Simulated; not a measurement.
# Zn_i (4-fold void) (+1) in a 72-atom cell of ZnP2O6 (C2/c), part 2 of 2

How does the lattice of ZnP2O6 (C2/c) respond to Zn_i (4-fold void) at charge +1, and which states lie at the filling edge? The model is a cell of 72 host atoms with 1 Zn put in.

Plane-wave PAW DFT, PBEsol; relaxation and single points of a defect supercell at fixed charge in a uniform background.

So far: The starting structure; Relaxing the atoms, PBEsol.

## 2. Relaxing the atoms, PBEsol (continued)

Level of this step: plane-wave PAW DFT, PBEsol; relaxation of all atoms of a defect supercell at fixed charge in a uniform background.

Step by step:

| step | energy less that of the first step (eV) | largest force component (eV/Å) |
| --- | --- | --- |
| 1 | 0.0000 | 4.8239 |
| 2 | -2.0995 | 2.9396 |
| 3 | -3.5938 | 0.6532 |
| 4 | -3.7958 | 0.3513 |
| 5 | -3.7227 | 0.3530 |
| 6 | -3.8573 | 0.1131 |
| 7 | -3.8630 | 0.0244 |
| 8 | -3.8635 | 0.0055 |

Relaxation step 5 was tried and not accepted.

The atoms that moved most (Å, from the sites as typed, ahead of the random displacement, the mean shift of all atoms taken out):

| atom | dx | dy | dz | length |
| --- | --- | --- | --- | --- |
| Zn73 | 0.001 | 0.516 | -0.001 | 0.516 |
| Zn8 | 0.079 | 0.060 | -0.139 | 0.171 |
| Zn5 | -0.079 | 0.060 | 0.138 | 0.170 |
| O63 | -0.018 | -0.067 | -0.048 | 0.084 |
| O59 | 0.018 | -0.066 | 0.048 | 0.084 |
| Zn1 | 0.000 | 0.082 | 0.000 | 0.082 |
| Zn4 | 0.000 | 0.063 | 0.000 | 0.063 |
| P19 | -0.010 | -0.047 | -0.040 | 0.062 |

The largest force component ends at 0.0055 eV/Å, within the tolerance of 0.02 eV/Å. The energy fell by 3.86 eV, counted from the randomly displaced start.

Neighbours of Zn73 at the end:

| atom | distance (Å) |
| --- | --- |
| O41 | 2.158 |
| O47 | 2.158 |
| O37 | 2.228 |
| O35 | 2.230 |
| O59 | 2.772 |
| O63 | 2.772 |
| Zn8 | 2.942 |
| Zn5 | 2.944 |

## 3. Single point on the relaxed structure

Defect states can disperse in a cell of this size, so the energy is taken again at a 2×2×2 shifted mesh, on the relaxed structure. This run also reports how far each state near the gap is spread, and the spin density at the nuclei.

The sampling is now a 2×2×2 shifted mesh.

File qp1_M1.point/input.yaml:

```yaml
crystal:
  checkpoint: "../qp1_M1.relax.run"
  host: checkpoint
total_charge: 1
basis:
  ecutwfc: 420
  xc_grid: 2
hamiltonian:
  xc: pbesol
kpoints:
  mp_grid: { grid: [2, 2, 2], shift: [0.5, 0.5, 0.5] }
magnetization:
  spin_polarized: true
  initial_magnetization: 1
  spin_locking: { lock_magnetization: hard }
scf:
  occupations: { method: fermi_dirac, width: 0.01 }
  max_iter: 100
output:
  forces: true
  eigenvalues: true
  charged_corrections:
    epsilon: [2.92, 3.0, 2.95]
    static_epsilon: [[6.07, 0.0, -0.33], [0.0, 7.97, 0.0], [-0.33, 0.0, 7.91]]
    defect_position: [0.968488, 0.281512, 0.218488]
  eigenstates: { localisation: true }
  populations: true
  efg: {}
  band_densities: [{ bands: [v1, v1] }, { bands: [c1, c1] }]
  write_density: true
  write_potential: true
  volumetric_format: npy
  elf: true
checkpoint:
  read: "../qp1_M1.relax.run"
  write: "../qp1_M1.point.run"
  compress: false
  write_wavefunctions: false
  write_every: 100000
```

Launch:

```sh
$ dft run input.yaml --threads 4 --pin off --max-ram 7536MiB --backend cpu --events-out ev --progress --plain --runs-dir out
```

Numbers of over 12 decimals in the logs are rounded to 6 here.

The log of the run:

```text
[...]
crystal.checkpoint: the structure is that of <dir>, a `relax` run, at its step 8: its result, under pbesol at a charge of 1 e; 73 atoms read, 0 with a starting moment; crystal.structure_sha256 for this input is
[...]
Crystal: 73 atoms, lattice volume = 823.122 Å³
Basis set: ecut = 420 eV, 16069 PW (Γ), exchange–correlation on 144×128×180 points (8 copies of the dense FFT grid, shifted against one another)
Bands: 311, of which v1, the nominal top of the filled ones, is band 238 counted from 1 (237 counted from 0)
Symmetry: 1 space group operations
[...]
k-points: 4 of 8 (time reversal used)
[...]
Stability of the state it starts from, as read at its close in the collinear treatment: not read negative (Ritz values of 1 − χ₀K, real part plus size of imaginary part, from 1.0 to 1.3, by its mixing steps under no symmetry); [...]
Starting moments: Σ|m| = 1 μB on 73 of 73 sites; this step starts from the density that it was given
[...]
iter 1 solved again at ethr=6.88e-7 eV; its pass at ethr=3.10e-3 eV (dr2=3.27e-3 eV) is discarded
[...]
SCF iter   8: F=-68321.827928 eV  HF=-68321.827928 eV  |F-HF|=1.46e-10  |Δ(HF+E_count)|=   1.03e-8  Δρ=3.88e-7 (↑3.88e-7 ↓3.78e-7)  dr2=4.55e-9  dr2_m=1.76e-11  M=1.000 μB ∫|m|=1.080 μB  ethr=7.81e-12  ⟨swp⟩=8.6  Hψ=13888  notcnv=0
SCF 1 converged in 8 iterations: F = -68321.827928 eV  dr2 = 4.55e-9
[...]
SCF converged after 8 iterations
[...]
Magnetization: 1.0000 μB (238.0000 up, 237.0000 down)
Absolute magnetization: 1.0527 μB (∫|ρ↑−ρ↓|, with the PAW one-centre terms)
[...]
Per-site moments (μB) at R_I (Å): [(0.000768092, 0.809070), (0.000259371, 0.825434), (0.000257424, 0.825177), [... 70 left out ...]
Free energy (F): -68321.827928 eV
[...]
Internal energy: -68321.827928 eV  (E = F + TS)
E sigma→0 (E₀):  -68321.827928 eV
Fermi energy:    8.832682 (↑ 9.269398, ↓ 6.852207) eV
[...]
--- Forces (eV/Å), atoms counted from 1 ---
  atom   1  Zn    -0.00408979    -0.01147955     0.00050610
  atom   2  Zn     0.00319387     0.00330483    -0.00455525
  [... 16 atoms left out ...]
  atom  19  P      0.02157202     0.02872916     0.01992976
  [... 15 atoms left out ...]
  atom  35  O     -0.01802655    -0.00771690    -0.04345713
  [... 1 atom left out ...]
  atom  37  O      0.01406029     0.00304622     0.05507516
  [... 3 atoms left out ...]
  atom  41  O     -0.04440931     0.03427026     0.00772368
  [... 5 atoms left out ...]
  atom  47  O      0.04033303     0.03482720     0.00531389
  [... 2 atoms left out ...]
  atom  50  O     -0.02165107    -0.01145623     0.00259615
  [... 4 atoms left out ...]
  atom  55  O      0.01723229    -0.01045323    -0.01418246
  [... 3 atoms left out ...]
  atom  59  O      0.02716205    -0.02412774     0.01364707
  [... 3 atoms left out ...]
  atom  63  O     -0.02071731    -0.02006250    -0.00542777
  [... 9 atoms left out ...]
  atom  73  Zn    -0.00020665    -0.03416492     0.00165539
  max |Σ_I F_I| component: 2.40e-5 eV/Å
--- PAW observables at the nuclei: V_zz in 10²¹ V/m², potentials from the cell's mean, atoms counted from 1 ---
  [... 36 lines on atoms farther from the defect left out ...]
  atom  19  P  V_zz =    -6.254968   η = 0.3409   by run symmetry: allowed
            electrostatic potential = -1489.002407 V   contact ρ = 15949.768153 e/Å³   contact ρ_s (e/Å³): all electrons +0.081637, valence +0.080994
  [... 30 lines on atoms farther from the defect left out ...]
  atom  35  O  V_zz =    +9.472538   η = 0.2355   by run symmetry: allowed
[...]
atom  37  O  V_zz =    +9.467518   η = 0.2343   by run symmetry: allowed
[...]
atom  41  O  V_zz =    +8.848780   η = 0.0467   by run symmetry: allowed
[...]
atom  47  O  V_zz =    +8.847281   η = 0.0509   by run symmetry: allowed
[...]
atom  50  O  V_zz =   +13.830033   η = 0.3483   by run symmetry: allowed
[...]
atom  55  O  V_zz =   +13.825493   η = 0.3473   by run symmetry: allowed
[...]
atom  59  O  V_zz =   +13.892384   η = 0.3043   by run symmetry: allowed
[...]
atom  63  O  V_zz =   +13.889118   η = 0.3024   by run symmetry: allowed
[...]
atom  73  Zn V_zz =    +2.501970   η = 0.5610   by run symmetry: allowed
[...]
--- Charged-cell corrections in eV (Makov–Payne, q = +1.000 e, ε = [2.920, 3.000, 2.950] of the electrons, [[6.070, 0.000, -0.330], [0.000, 7.970, 0.000], [-0.330, 0.000, 7.910]] with the ions) ---
[...]
F Makov-Payne    = n/a  (the rows are of the electrons' constant alone; dft place-levels tells what screens the charge)
[...]
--- Band table (eV; the first three rows and the last of 8) ---
[...]
[... further k-points left out ...]
--- Löwdin populations: 73 sites ---
  site symbol       q [e]    m [muB]
     0     Zn     10.4820     0.0028
     1     Zn     10.4772     0.0021
  [... 16 atoms left out ...]
    18      P      2.8385     0.0059
  [... 15 atoms left out ...]
    34      O      6.8918     0.0444
  [... 1 atom left out ...]
    36      O      6.8920     0.0442
  [... 3 atoms left out ...]
    40      O      6.9305     0.0379
  [... 5 atoms left out ...]
    46      O      6.9305     0.0380
  [... 2 atoms left out ...]
    49      O      6.7197     0.0022
  [... 4 atoms left out ...]
    54      O      6.7196     0.0022
  [... 3 atoms left out ...]
    58      O      6.7245     0.0065
  [... 3 atoms left out ...]
    62      O      6.7245     0.0065
  [... 9 atoms left out ...]
    72     Zn     11.0720     0.6553
  spilling = 0.015030 (of n_electrons = 475.000000)
--- Band densities, each state counted as filled ---
  window                                       electrons  max residual (eV)  cut levels
  bands: [v1, v1]                    1.000000 + 1.000000             4.0e-4           0
  bands: [c1, c1]                    1.000000 + 1.000000             4.2e-4           0
```

It took 3.8 min on 4 threads of Intel Xeon Platinum 8259CL at 2.50GHz (Skylake/Cascade Lake), shared host; peak memory 5.2 GiB.

In the SCF lines HF is the Harris–Foulkes energy and dr2 the Hartree energy of the density residual, in eV; the loop may stop once dr2 is under the threshold and the program's other checks hold. Hψ counts applications of the Hamiltonian.

Under PBEsol at a 2×2×2 shifted mesh the largest force component on this structure is 0.06 eV/Å.

From eigenstates.tsv, first k-point; energies on the run's zero. The participation number counts the atoms that a state is spread over, of 73; bands count from 0.

| spin | band | energy (eV) | occupation | participation | largest share on | share |
| --- | --- | --- | --- | --- | --- | --- |
| down | 231 | 4.395 | 1.00 | 40.7 | O39 | 0.05 |
| down | 232 | 4.421 | 1.00 | 43.6 | Zn4 | 0.04 |
| down | 233 | 4.465 | 1.00 | 34.1 | O70 | 0.07 |
| down | 234 | 4.488 | 1.00 | 34.5 | O45 | 0.06 |
| down | 235 | 4.524 | 1.00 | 42.2 | O30 | 0.05 |
| down | 236 | 4.588 | 1.00 | 30.9 | O43 | 0.06 |
| down | 237 | 9.112 | 0.00 | 7.3 | Zn73 | 0.35 |
| down | 238 | 10.139 | 0.00 | 29.0 | Zn73 | 0.15 |
| down | 239 | 10.954 | 0.00 | 25.5 | Zn8 | 0.12 |
| down | 240 | 11.090 | 0.00 | 62.4 | Zn1 | 0.03 |
| down | 241 | 11.168 | 0.00 | 35.8 | Zn4 | 0.09 |
| up | 232 | 4.414 | 1.00 | 42.3 | O29 | 0.04 |
| up | 233 | 4.460 | 1.00 | 34.4 | O70 | 0.07 |
| up | 234 | 4.485 | 1.00 | 34.2 | O45 | 0.06 |
| up | 235 | 4.521 | 1.00 | 41.4 | O30 | 0.05 |
| up | 236 | 4.585 | 1.00 | 30.8 | O43 | 0.06 |
| up | 237 | 8.491 | 1.00 | 4.4 | Zn73 | 0.46 |
| up | 238 | 9.986 | 0.00 | 55.8 | Zn73 | 0.07 |
| up | 239 | 10.876 | 0.00 | 24.3 | Zn8 | 0.12 |
| up | 240 | 11.058 | 0.00 | 62.7 | Zn1 | 0.04 |
| up | 241 | 11.155 | 0.00 | 34.8 | Zn4 | 0.10 |
| up | 242 | 11.306 | 0.00 | 54.3 | P9 | 0.03 |

Under PBEsol at the first k-point of a 2×2×2 shifted mesh, the highest filled state is spin up, spread over 4 of 73 atoms, and the lowest empty one, 0.62 eV above it, is spin down, spread over 7 of 73 atoms.

Valence electrons by atom (Löwdin), nearest atoms first, with the excess over far atoms of the same element, which can also hold differences between inequivalent host sites (the log counts sites from 0):

| atom | distance from the centre (Å) | electrons | excess |
| --- | --- | --- | --- |
| Zn73 | 0.51 | 11.072 | 0.594 |
| O37 | 2.27 | 6.892 | 0.068 |
| O35 | 2.28 | 6.892 | 0.067 |
| O63 | 2.36 | 6.724 | -0.100 |
| O59 | 2.36 | 6.725 | -0.100 |
| O41 | 2.56 | 6.931 | 0.106 |
| O47 | 2.57 | 6.931 | 0.106 |
| O50 | 2.81 | 6.720 | -0.105 |

The largest moments in the atoms' spheres: Zn73 0.19, O35 0.04, O37 0.04, O47 0.03, O41 0.03, O63 0.01 μB.

Contact couplings A = (2/3) μ0 ge μB gN μN ρs / (2S h), for each element's most abundant magnetic isotope:

| atom | isotope | distance from the centre (Å) | contact spin density (e/Å³) | A (MHz) |
| --- | --- | --- | --- | --- |
| Zn73 | 67Zn | 0.51 | 41.5 | 1723.0 |
| O35 | 17O | 2.28 | 1.23 | -110.6 |
| O37 | 17O | 2.27 | 1.23 | -110.5 |
| O47 | 17O | 2.57 | 1.01 | -90.4 |
| O41 | 17O | 2.56 | 1.00 | -90.2 |
| P9 | 31P | 3.45 | 0.150 | 40.3 |
| P15 | 31P | 3.46 | 0.150 | 40.3 |
| O63 | 17O | 2.36 | 0.266 | -23.9 |
| O59 | 17O | 2.36 | 0.264 | -23.7 |
| P21 | 31P | 2.87 | 0.0825 | 22.1 |

Spin density in the ac plane at fractional y = 0.282, through the centre, with atoms of P and O and Zn within 0.45 Å of it.

Ten even steps from '_' (-0.10 e/Å³) to '@' (0.11 e/Å³), each cell a mean:
```
==========================================================
==========================================================
==========================================================
==========================================================
==========================================================
==========================================================
==========================================================
==========================================================
==========================================================
==========================================================
==========================================================
==========================================================
++======================================================++
==========================================================
++==============================================++++======
======================================++++====++++****++++
++++==========================================++**##%%##**
==**++++======================================++**%%@@%%==
__==**++++======================================++**@@@@++
%%####**++========================================++**%%@@
%%%%##**++==========================================++++**
++****++++++============================================++
====++++++================================================
==========================================================
```
Columns run along a (10.2 Å), rows up along c (13.2 Å). Atoms in or near the plane, at fractional coordinates: P at (0.94, 0.47), P at (0.94, 0.97), O at (0.66, 0.34), O at (0.66, 0.85), O at (0.52, 0.05), O at (0.52, 0.55), Zn at (0.00, 0.25).

Valence density in the ac plane at fractional y = 0.282, through the centre, with atoms of P and O and Zn within 0.45 Å of it. It is the smooth field of the valence electrons, not physical close to the nuclei.

Ten steps, logarithmic in the rise over the least value, from '0' (0 e/Å³) to '9' (18 e/Å³), each cell a mean:
```
32110000000000123321100122223
42110011000000013443100011234
43210122110000012566420000123
22110134431000001467641000001
00000124553100000135531000000
00000012343100000001110000000
00000111111000000000000000000
00001222110000000000001121000
00000122211123321000001344210
00000011111135664100001245421
10000000000014665310000134432
21100000100001344321001122222
32110000110000123321100122223
42110011000000013443100001234
43210122100000012566420000123
22111134421000001467641000012
21100135553100000135531001123
85200012443100000001110001258
98411111111000000000000000147
55321222110000000000001111112
11111122211123321000002343210
00000011111125664100001344321
10000000000014666310001134431
21100000000001344321001123222
```
Columns run along a (10.2 Å), rows up along c (13.2 Å). Atoms in or near the plane, at fractional coordinates: P at (0.94, 0.47), P at (0.94, 0.97), O at (0.66, 0.34), O at (0.66, 0.85), O at (0.52, 0.05), O at (0.52, 0.55), Zn at (0.00, 0.25).

Electrostatic potential energy in the ac plane at fractional y = 0.282, through the centre, with atoms of P and O and Zn within 0.45 Å of it. With pseudopotentials it is smooth inside the atoms' cores, unlike the true potential.

Values in eV, 13 rows by 16 columns, each cell a mean:
```
 -9   7   9   9  10  11  11   9   0 -16  -6   7  11   5 -19 -31
  3   9  10   7   5  10  12  12  10  -6 -30  -7  11  12  10   5
 12  12  11   7 -12   0  12  13  12  11  -3  -4  11  12  12  13
 13  12  11   9   8   9  12  13  13  12  12  11  11  12  12  13
 12  12  11   7   5   8  10   6   8  12  12  12  10   0   6  12
 10  12  12  11   9   9   9 -10 -29  -1  10  11   9  -5 -15   1
 -5   9  10  10  11  11  11   7  -9 -21  -2   9  10  -3 -32 -33
 -4   8   9   8   9  11  12  11   7  -9 -16   5  11  10   2 -11
  6  10  10   5  -8   6  12  12  12   4 -24 -15  10  11   8   5
-22   0  10   9   0   3  12  13  13  12  11   9  11  10   1 -24
-19  -9   7   7   7   9  11  12  12  12  12  12  11  10   9  -4
  9   9  10   9   7   7   9  -8 -13   8  12  11   9  -6   0   9
  5  10  11  11  11  10  10   2 -21 -11   6  11   9  -6 -26 -16
```
Columns run along a (10.2 Å; values clipped at the 3rd and 97th percentile), rows up along c (13.2 Å). Atoms in or near the plane, at fractional coordinates: P at (0.94, 0.47), P at (0.94, 0.97), O at (0.66, 0.34), O at (0.66, 0.85), O at (0.52, 0.05), O at (0.52, 0.55), Zn at (0.00, 0.25).

From the caveats of place-levels on the PBEsol run of this state at a 2×2×2 shifted mesh, each cut to its opening words:

- charge +1 (1 μB): it parts from the run at its places by a charge that spreads by about 1.5 Å along one vector (1.2 Å or more is wide), by the spins about the atoms, where the [...]
- charge +1 (1 μB): its displacements don't fall off away from the defect: farther atoms stand 0.035 Å off the host's places

## 4. What came out

```
charge                                                                 : +1
total moment                                                           : 1.00 μB, locked in the input
energy gained in the first finished relaxation of this state as set up : 3.86 eV, from the start as set up
largest displacement from the places given at the start                : 0.52 Å
neighbours of Zn73                                                     : O 2.16, O 2.16, O 2.23, O 2.23, O 2.77, O 2.77 Å
highest filled state at the first k-point                              : spin up, spread over 4 of 73 atoms
lowest empty state at the first k-point                                : 0.62 eV above it, spin down, spread over 7 of 73 atoms
largest contact hyperfine coupling                                     : 1723 MHz (67Zn, Zn73)
```

**Reading.** At charge +1 the cell relaxes by 3.86 eV from its start (a figure that depends in part on that start) in its first finished relaxation; after the last one (PBEsol) atoms stand up to 0.52 Å from the places given at the start; at the first k-point the highest filled state is spread over 4 of 73 atoms and the lowest empty one lies 0.62 eV above it. place-levels (PBEsol) holds charge +1 at 1 μB, and puts (+2/+1) at 3.70 eV (no change of the lowest state) and (+1/0) at 3.69 eV (no change of the lowest state) above the valence top, with a gap of 4.82 eV. The energy fell by 3.864 eV from the randomly displaced start; against the sites as typed, Zn73 ends farthest off, by 0.52 Å, once the mean shift is taken out. Against a neutral run at the same places, place-levels reads the difference in charge as wide (1.54 Å where it is widest against the cell, wide from 1.20 Å); the carrier so read can be that of either run. Keep in mind: PBEsol makes the gap too small and tends to spread out bound carriers.

[Logs are printed without paths, hosts, clocks, repeated set-up lines and the standing remarks that a program may print on its own settings, such as how far it seeks lower states.]

[Hosts, paths, dates, database ids (printed as entryN), source tags and the programs' standing remarks are cut or masked in the printed files.]

[A defect's name tells the site on which it was built; relaxed atoms can leave that site.]

[For some hosts the program warned that the k-mesh of the response run may be too coarse for force constants and the static dielectric constant; such warnings are not shown here.]
